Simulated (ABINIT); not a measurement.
# Cs (Im-3m): phonons and their coupling to the electrons, part 2 of 5

Aim: phonons of metallic Cs (Im-3m) and how strongly they couple to the electrons.

ABINIT 10.8.3; DFT PBE, scalar-relativistic, plane waves, PseudoDojo norm-conserving pseudopotentials.

So far. Step 3 (Relaxing the cell and atoms): The volume changes by +4.8 % in this run and stands +4.8 % from the first cell. The relaxed cell has a = 6.163 Å (conventional setting).

### 5. Zone-centre response

At q = 0 one unit cell holds all displacements. The response is solved for single atoms along the cell's directions, and symmetry skips those that follow from others. The crystal is treated as a metal, which screens a static field, so no field response is asked.

dfpt_gamma.abi reads:

```

# common to the responses
getwfk_filepath "gso_WFK"
kptopt 2
nqpt 1
qpt 0.0 0.0 0.0
asr 0
chneut 0

# displacements
rfphon 1
rfatpol 1 1
rfdir 1 1 1
tolvrs 1.0d-10
prtwf 0
prtpot 1

# basis, mesh and filling
ecut 19.0
ngkpt 8 8 8
nshiftk 1
shiftk 0.0 0.0 0.0
istwfk *1
occopt 7
tsmear 0.01
nband 10
nstep 100
diemac 1000000.0
prtebands 0
prtgsr 0

# cell and atoms
acell 3*1.0 Angstrom
rprim 
    -3.081617079 3.081617079 3.081617079
    3.081617079 -3.081617079 3.081617079
    3.081617079 3.081617079 -3.081617079
ntypat 1
znucl 55
natom 1
typat 1
xred 
    0.0 0.0 0.0
pp_dirpath "./pseudo"
pseudos "Cs.upf"
```

The run is started by

```sh
OMP_NUM_THREADS=1 mpirun -n 4 abinit dfpt_gamma.abi > dfpt_gamma.log
```

Numbers of over 12 decimals in the logs are rounded to 6 here.

dfpt_gamma.abo, the main output file:

```text
[banners, grids, parts of the stress and lines that vanish by symmetry left out]
- input  file    -> dfpt_gamma.abi
- output file    -> dfpt_gamma.abo
- root for input  files -> dfpt_gammai
- root for output files -> dfpt_gammao

 Symmetries : space group Im -3 m (#229); Bravais cI (body-center cubic)
================================================================================
 Values of the parameters that define the memory need of the present run (RF).
     intxc =       0      iscf =       7    lmnmax =       8     lnmax =       8
     mgfft =      40  mpssoang =       4    mqgrid =    3001     natom =       1
  nloc_mem =       1    nspden =       1   nspinor =       1    nsppol =       1
      nsym =      48    n1xccc =    2501    ntypat =       1    occopt =       7
   xclevel =       2
-    mband =          10        mffmem =           1         mkmem =          65
-   mkqmem =          65        mk1mem =          65           mpw =        3156
      nfft =       64000          nkpt =         260
- my_mband =          10
================================================================================
================================================================================

--------------------------------------------------------------------------------
------------- Echo of variables that govern the present computation ------------
--------------------------------------------------------------------------------
-
- outvars: echo of selected default values
-   iomode0 =  0 , fftalg0 =312 , wfoptalg0 =  0
-
- outvars: echo of global parameters not present in the input file
-  max_nthreads =    1
-
 -outvars: echo values of preprocessed input variables --------
            acell      1.8897261259E+00  1.8897261259E+00  1.8897261259E+00 Bohr
              amu      1.32905430E+02
              asr           0
           chneut           0
             ecut      1.90000000E+01 Hartree
-          fftalg         312
           istwfk        1    0    0    0    1    0    0    0    0    0
                         0    0    0    0    0    0    0    0    0    0
                         0    0    0    0    0    0    0    0    0    1
                         0    0    0    1    0    0    0    0    0    0
                         0    0    0    0    0    0    0    0    0    0
                       outvar_i_n : Printing only first  50 k-points.
              ixc     -101130
              kpt      0.00000000E+00  0.00000000E+00  0.00000000E+00
                       1.25000000E-01  0.00000000E+00  0.00000000E+00
                       2.50000000E-01  0.00000000E+00  0.00000000E+00
                       3.75000000E-01  0.00000000E+00  0.00000000E+00
                       [...]
                       outvar_i_n : Printing only first  50 k-points.
           kptopt           2
         kptrlatt        8    0    0      0    8    0      0    0    8
          kptrlen      8.06915679E+01
P           mkmem          65
P          mkqmem          65
P          mk1mem          65
            natom           1
            nband          10
           nbdbuf           2
            ngfft          40      40      40
             nkpt         260
             nqpt           1
            nstep         100
             nsym          48
           ntypat           1
              occ      2.000000  2.000000  2.000000  2.000000  1.000000  0.000000
                       0.000000  0.000000  0.000000  0.000000
                       2.000000  2.000000  2.000000  2.000000  1.000000  0.000000
                       0.000000  0.000000  0.000000  0.000000
                       [...]
                       prtocc : prtvol=0, do not print more k-points.
           occopt           7
        optdriver           1
        prtebands           0
           prtgsr           0
           prtpot           1
            prtwf           0
           rfphon           1
            rprim     -3.0816170790E+00  3.0816170790E+00  3.0816170790E+00
                       3.0816170790E+00 -3.0816170790E+00  3.0816170790E+00
                       3.0816170790E+00  3.0816170790E+00 -3.0816170790E+00
          spgroup         229
           symrel      1  0  0   0  1  0   0  0  1      -1  0  0   0 -1  0   0  0 -1
                      -1 -1 -1   0  0  1   0  1  0       1  1  1   0  0 -1   0 -1  0
                       0  1  0   1  0  0  -1 -1 -1       0 -1  0  -1  0  0   1  1  1
                       0  0  1  -1 -1 -1   1  0  0       0  0 -1   1  1  1  -1  0  0
                       [...]
           tolvrs      1.00000000E-10
            typat      1
              wtk        0.00195    0.00391    0.00391    0.00391    0.00195    0.00391
                         0.00391    0.00391    0.00391    0.00391    0.00391    0.00391
                         0.00391    0.00391    0.00391    0.00391    0.00391    0.00391
                         0.00391    0.00391    0.00391    0.00391    0.00391    0.00391
                       [...]
                       outvars : Printing only first  50 k-points.
            znucl       55.00000

================================================================================

 chkinp: Checking input parameters for consistency.

================================================================================
== DATASET  1 ==================================================================
-   mpi_nproc: 4, omp_nthreads: 1 (-1 if OMP is not activated)

--- !DatasetInfo
iteration_state: {dtset: 1, }
dimensions: {natom: 1, nkpt: 260, mband: 10, nsppol: 1, nspinor: 1, nspden: 1, mpw: 3156, }
cutoff_energies: {ecut:  19.0, pawecutdg:  -1.0, }
electrons: {nelect:   9.00000000E+00, charge:   0.00000000E+00, occopt:   7.00000000E+00, tsmear:   1.00000000E-02, }
meta: {optdriver: 1, rfphon: 1, }
...

 mkfilename: getwfk from: gso_WFK

 Real(R)+Recip(G) space primitive vectors, cartesian coordinates (Bohr,Bohr^-1):
 R(1)= -5.8234123  5.8234123  5.8234123  G(1)=  0.0000000  0.0858603  0.0858603
 R(2)=  5.8234123 -5.8234123  5.8234123  G(2)=  0.0858603  0.0000000  0.0858603
 R(3)=  5.8234123  5.8234123 -5.8234123  G(3)=  0.0858603  0.0858603  0.0000000
 Unit cell volume ucvol=  7.8993728E+02 bohr^3
 Angles (23,13,12)=  1.09471221E+02  1.09471221E+02  1.09471221E+02 degrees
 setup1 : take into account q-point for computing boxcut.

 getcut: wavevector=  0.0000  0.0000  0.0000  ngfft=  40  40  40
         ecut(hartree)=     19.000   => boxcut(ratio)=   2.02233

--- Pseudopotential description ------------------------------------------------
- pspini: atom type   1  psp file is ./pseudo/Cs.upf

   2.05349721E+02                                ecore*ucvol(ha*bohr**3)
--------------------------------------------------------------------------------

 ==>  initialize data related to q vector <==

 The list of irreducible perturbations for this q vector is:
    1)    idir= 1    ipert=   1

================================================================================

 The perturbation idir=   2  ipert=   1 is
 symmetric of a previously calculated perturbation.
 So, its SCF calculation is not needed.

 The perturbation idir=   3  ipert=   1 is
 symmetric of a previously calculated perturbation.
 So, its SCF calculation is not needed.

--------------------------------------------------------------------------------
 Perturbation wavevector (in red.coord.)   0.000000  0.000000  0.000000
 Perturbation : displacement of atom   1   along direction   1
 Found     6 symmetries that leave the perturbation invariant.
 symkpt : the number of k-points, thanks to the symmetries,
 is reduced to    65 .

--------------------------------------------------------------------------------

--------------------------------------------------------------------------------

 dfpt_looppert : total number of electrons, from k and k+q
  fully or partially occupied states are    9.000000E+00 and    9.000000E+00.
 Initialisation of the first-order wave-functions :
  ireadwf=   0

--- !BeginCycle
iteration_state: {dtset: 1, }
solver: {iscf: 7, nstep: 100, nline: 4, wfoptalg: 0, }
tolerances: {tolvrs: 1.00E-10, }
...

     iter   2DEtotal(Ha)        deltaE(Ha) residm    vres2
-ETOT  1  0.574319     -9.856E+02 4.597E+00 3.291E+01
 ETOT  2  1.99712915514283E-03 -5.723E-01 3.147E-02 1.124E+01
 ETOT  3 -1.38107923180542E-03 -3.378E-03 4.733E-04 1.376E+00
 ETOT  4 -1.63201969439797E-03 -2.509E-04 2.361E-05 3.046E-01
 ETOT  5 -1.67113217889892E-03 -3.911E-05 2.501E-06 2.772E-02
 ETOT  6 -1.67665042613407E-03 -5.518E-06 2.276E-07 4.670E-04
 ETOT  7 -1.67674843942223E-03 -9.801E-08 9.609E-09 2.451E-05
 ETOT  8 -1.67675148736635E-03 -3.048E-09 1.509E-10 1.110E-06
 ETOT  9 -1.67675181842242E-03 -3.312E-10 1.308E-11 1.422E-08
 ETOT 10 -1.67675180637161E-03  1.205E-11 5.277E-13 3.511E-10
 ETOT 11 -1.67675184729887E-03 -4.093E-11 2.843E-14 5.028E-12

 At SCF step   11       vres2   =  5.03E-12 < tolvrs=  1.00E-10 =>converged.
================================================================================

 ----iterations are completed or convergence reached----

 Mean square residual over all n,k,spin=   14.923E-16; max=  28.432E-15

 Thirteen components of 2nd-order total energy (hartree) are
 1,2,3: 0th-order hamiltonian combined with 1st-order wavefunctions
     kin0=   6.71996204E+02 eigvalue=   1.28888581E+02  local=  -5.53026418E+02
 4,5,6: 1st-order hamiltonian combined with 1st and 0th-order wfs
 loc psp =  -7.97078517E+02  Hartree=   2.90559169E+02     xc=  -9.00678982E+01
 note that "loc psp" includes a xc core correction that could be resolved
 7,8,9: eventually, occupation + non-local contributions
    edocc=   8.94291297E+01     enl0=   4.48399820E+02   enl1=  -1.17527866E+03
 1-9 gives the relaxation energy (to be shifted if some occ is /=2.0)
   erelax=  -9.86178589E+02
 10,11,12 Non-relaxation  contributions : frozen-wavefunctions and Ewald
 fr.local=   3.97651461E+02 fr.nonlo=   5.87638679E+02  Ewald=   0.00000000E+00
 13,14 Frozen wf xc core corrections (1) and (2)
 frxc 1  =  -1.18522458E+02  frxc 2 =   1.19409231E+02
 Resulting in :
 2DEtotal=   -0.1676751848E-02 Ha. Also 2DEtotal=   -0.456267421617E-01 eV
    (2DErelax=   -9.8617858869E+02 Ha. 2DEnonrelax=    9.8617691194E+02 Ha)
    (  non-var. 2DEtotal :   -1.6767194841E-03 Ha)

================================================================================

 ---- first-order wavefunction calculations are completed ----

 ==> Compute Derivative Database <==

  2nd-order matrix (non-cartesian coordinates, masses not included,
   asr not included )
     j1       j2             matrix element
  dir pert dir pert     real part     imaginary part

   1    1   1    1        -0.0016767210         0.0000000000
   1    1   2    1         0.0005589070         0.0000000000
   1    1   3    1         0.0005589070         0.0000000000
   1    1   2    3         0.0000000000         0.0000000000
   1    1   3    3         0.0000000000         0.0000000000

   2    1   1    1         0.0005589070         0.0000000000
   2    1   2    1        -0.0016767210         0.0000000000
   2    1   3    1         0.0005589070         0.0000000000
   2    1   1    3         0.0000000000         0.0000000000
   2    1   3    3         0.0000000000         0.0000000000

   3    1   1    1         0.0005589070         0.0000000000
   3    1   2    1         0.0005589070         0.0000000000
   3    1   3    1        -0.0016767210         0.0000000000
   3    1   1    3         0.0000000000         0.0000000000
   3    1   2    3         0.0000000000         0.0000000000

   1    3   2    1         0.0000000000         0.0000000000
   1    3   3    1         0.0000000000         0.0000000000

   2    3   1    1         0.0000000000         0.0000000000
   2    3   3    1         0.0000000000         0.0000000000

   3    3   1    1         0.0000000000         0.0000000000
   3    3   2    1         0.0000000000         0.0000000000

  Dynamical matrix, in cartesian coordinates,
   if specified in the inputs, asr has been imposed
     j1       j2             matrix element
  dir pert dir pert     real part    imaginary part

   1    1   1    1        -0.0000164810         0.0000000000
   1    1   2    1         0.0000000000         0.0000000000
   1    1   3    1         0.0000000000         0.0000000000

   2    1   1    1         0.0000000000         0.0000000000
   2    1   2    1        -0.0000164810         0.0000000000
   2    1   3    1         0.0000000000         0.0000000000

   3    1   1    1         0.0000000000         0.0000000000
   3    1   2    1         0.0000000000         0.0000000000
   3    1   3    1        -0.0000164810         0.0000000000

  Phonon wavevector (reduced coordinates) :  0.00000  0.00000  0.00000
 Phonon energies in Hartree :
  -8.247851E-06 -8.247851E-06 -8.247851E-06
 Phonon frequencies in cm-1    :
- -1.810194E+00 -1.810194E+00 -1.810194E+00

== END DATASET(S) ==============================================================
================================================================================

 -outvars: echo values of variables after computation
            acell      1.8897261259E+00  1.8897261259E+00  1.8897261259E+00 Bohr
           etotal     -1.6767518473E-03
            fcart      0.0000000000E+00  0.0000000000E+00  0.0000000000E+00
           strten      0.0000000000E+00  0.0000000000E+00  0.0000000000E+00
================================================================================
```

Wall time 22 s (4 MPI ranks of Arm Neoverse V1, shared host); 86 s of CPU time.

With one atom there are acoustic modes alone, which should vanish; they come out at 1.81 cm⁻¹ in size, the error that the sum rule removes later.

### 6. Linear response on the mesh

Linear response treats each wavevector of the 4×4×4 mesh in the unit cell; the first-order potentials are kept for the electron-phonon matrix elements.

dfpt_q.abi reads:

```
ndtset 7

# wavevectors
qpt1 0.25 0.0 0.0
qpt2 0.5 0.0 0.0
qpt3 0.25 0.25 0.0
qpt4 0.25 0.25 0.25
qpt5 -0.25 0.25 0.25
qpt6 0.5 0.5 0.25
qpt7 0.5 0.5 0.5

# displacements
getwfk_filepath "gso_WFK"
getwfq_filepath "gso_WFK"
kptopt 3
nqpt 1
rfphon 1
rfatpol 1 1
rfdir 1 1 1
tolvrs 1.0d-10
prtwf 0
prtpot 1

# basis, mesh and filling
ecut 19.0
ngkpt 8 8 8
nshiftk 1
shiftk 0.0 0.0 0.0
istwfk *1
occopt 7
tsmear 0.01
nband 10
nstep 100
diemac 1000000.0
prtebands 0
prtgsr 0

# cell and atoms
acell 3*1.0 Angstrom
rprim 
    -3.081617079 3.081617079 3.081617079
    3.081617079 -3.081617079 3.081617079
    3.081617079 3.081617079 -3.081617079
ntypat 1
znucl 55
natom 1
typat 1
xred 
    0.0 0.0 0.0
pp_dirpath "./pseudo"
pseudos "Cs.upf"
```

The run is started by

```sh
OMP_NUM_THREADS=1 mpirun -n 4 abinit dfpt_q.abi > dfpt_q.log
```

dfpt_q.abo, the main output file:

```text
[banners, grids, parts of the stress and lines that vanish by symmetry left out]
- input  file    -> dfpt_q.abi
- output file    -> dfpt_q.abo
- root for input  files -> dfpt_qi
[...]
DATASET    1 : space group Im -3 m (#229); Bravais cI (body-center cubic)
[...]
nfft =       64000          nkpt =         512
[...]
DATASET    2 : space group Im -3 m (#229); Bravais cI (body-center cubic)
[...]
nfft =       64000          nkpt =         512
[...]
DATASET    3 : space group Im -3 m (#229); Bravais cI (body-center cubic)
[...]
nfft =       64000          nkpt =         512
[...]
DATASET    4 : space group Im -3 m (#229); Bravais cI (body-center cubic)
[...]
nfft =       64000          nkpt =         512
[...]
DATASET    5 : space group Im -3 m (#229); Bravais cI (body-center cubic)
[...]
nfft =       64000          nkpt =         512
[...]
DATASET    6 : space group Im -3 m (#229); Bravais cI (body-center cubic)
[...]
nfft =       64000          nkpt =         512
[...]
DATASET    7 : space group Im -3 m (#229); Bravais cI (body-center cubic)
[...]
nfft =       64000          nkpt =         512
[...]
== DATASET  1 ==================================================================
[...]
cutoff_energies: {ecut:  19.0, pawecutdg:  -1.0, }
[...]
Perturbation : displacement of atom   1   along direction   1
[...]
-ETOT  1   1.544344     -1.069E+03 4.603E+00 2.165E+04
 ETOT  2  0.433128     -1.111E+00 3.439E-02 5.384E+03
 ETOT  3  0.284972     -1.482E-01 7.978E-04 1.331E+03
 ETOT  4  0.239499     -4.547E-02 6.535E-05 7.723E+01
 ETOT  5  0.236435     -3.064E-03 5.357E-06 5.242E-01
[...]
At SCF step   15       vres2   =  6.60E-11 < tolvrs=  1.00E-10 =>converged.
[...]
Perturbation : displacement of atom   1   along direction   2
[...]
-ETOT  1  0.611398     -9.889E+02 4.597E+00 3.113E+01
[...]
At SCF step   14       vres2   =  1.14E-11 < tolvrs=  1.00E-10 =>converged.
[...]
Phonon wavevector (reduced coordinates) :  0.25000  0.00000  0.00000
 Phonon energies in Hartree :
[...]
Phonon frequencies in cm-1    :
-  5.025377E+00  1.520997E+01  2.403020E+01
[...]
== DATASET  2 ==================================================================
[...]
cutoff_energies: {ecut:  19.0, pawecutdg:  -1.0, }
[...]
- 55.00000   9.00000  171031                  znucl, zion, pspdat
[...]
Perturbation : displacement of atom   1   along direction   1
[...]
-ETOT  1   1.123845     -1.029E+03 4.600E+00 2.195E+01
[...]
ETOT 11  0.543446     -5.912E-12 6.478E-14 1.497E-10
 ETOT 12  0.543446     -1.387E-11 3.161E-15 1.243E-11
 At SCF step   12       vres2   =  1.24E-11 < tolvrs=  1.00E-10 =>converged.
[...]
Phonon wavevector (reduced coordinates) :  0.50000  0.50000  0.50000
 Phonon energies in Hartree :
[...]
Phonon frequencies in cm-1    :
-  3.258913E+01  3.258913E+01  3.258913E+01
[...]
fcart7     0.0000000000E+00  0.0000000000E+00  0.0000000000E+00
       
================================================================================
```

Run time: 24 min. Hardware: 4 MPI ranks.

Read from the output:

| Quantity | Value |
| --- | --- |
| lowest mode on the q mesh (acoustic ones at the zone centre apart) | 5.03 cm⁻¹ |

Frequencies (cm⁻¹) before the sum rule at the irreducible wavevectors but Γ, which is solved apart; negative means imaginary. Frequencies by wavevector:

```csv
q (fractions),star,mode 1,mode 2,mode 3
0.25 0 0,12,5.03,15.21,24.03
0.5 0 0,6,6.96,21.65,34.94
0.25 0.25 0,24,13.27,24.17,31.84
0.25 0.25 0.25,2,25.96,25.96,25.96
-0.25 0.25 0.25,6,22.18,22.18,24.14
0.5 0.5 0.25,12,22.54,27.57,33.58
0.5 0.5 0.5,1,32.59,32.59,32.59
```

[end of part 2 of 5]

[Host names and launcher messages were left out of these logs when they were recorded.]

[Logs are printed without paths, hosts, clocks, repeated set-up lines and the standing remarks that a program may print on its own settings, such as how far it seeks lower states.]

[Hosts, paths, dates, database ids (printed as entryN), source tags and the programs' standing remarks are cut or masked in the printed files.]
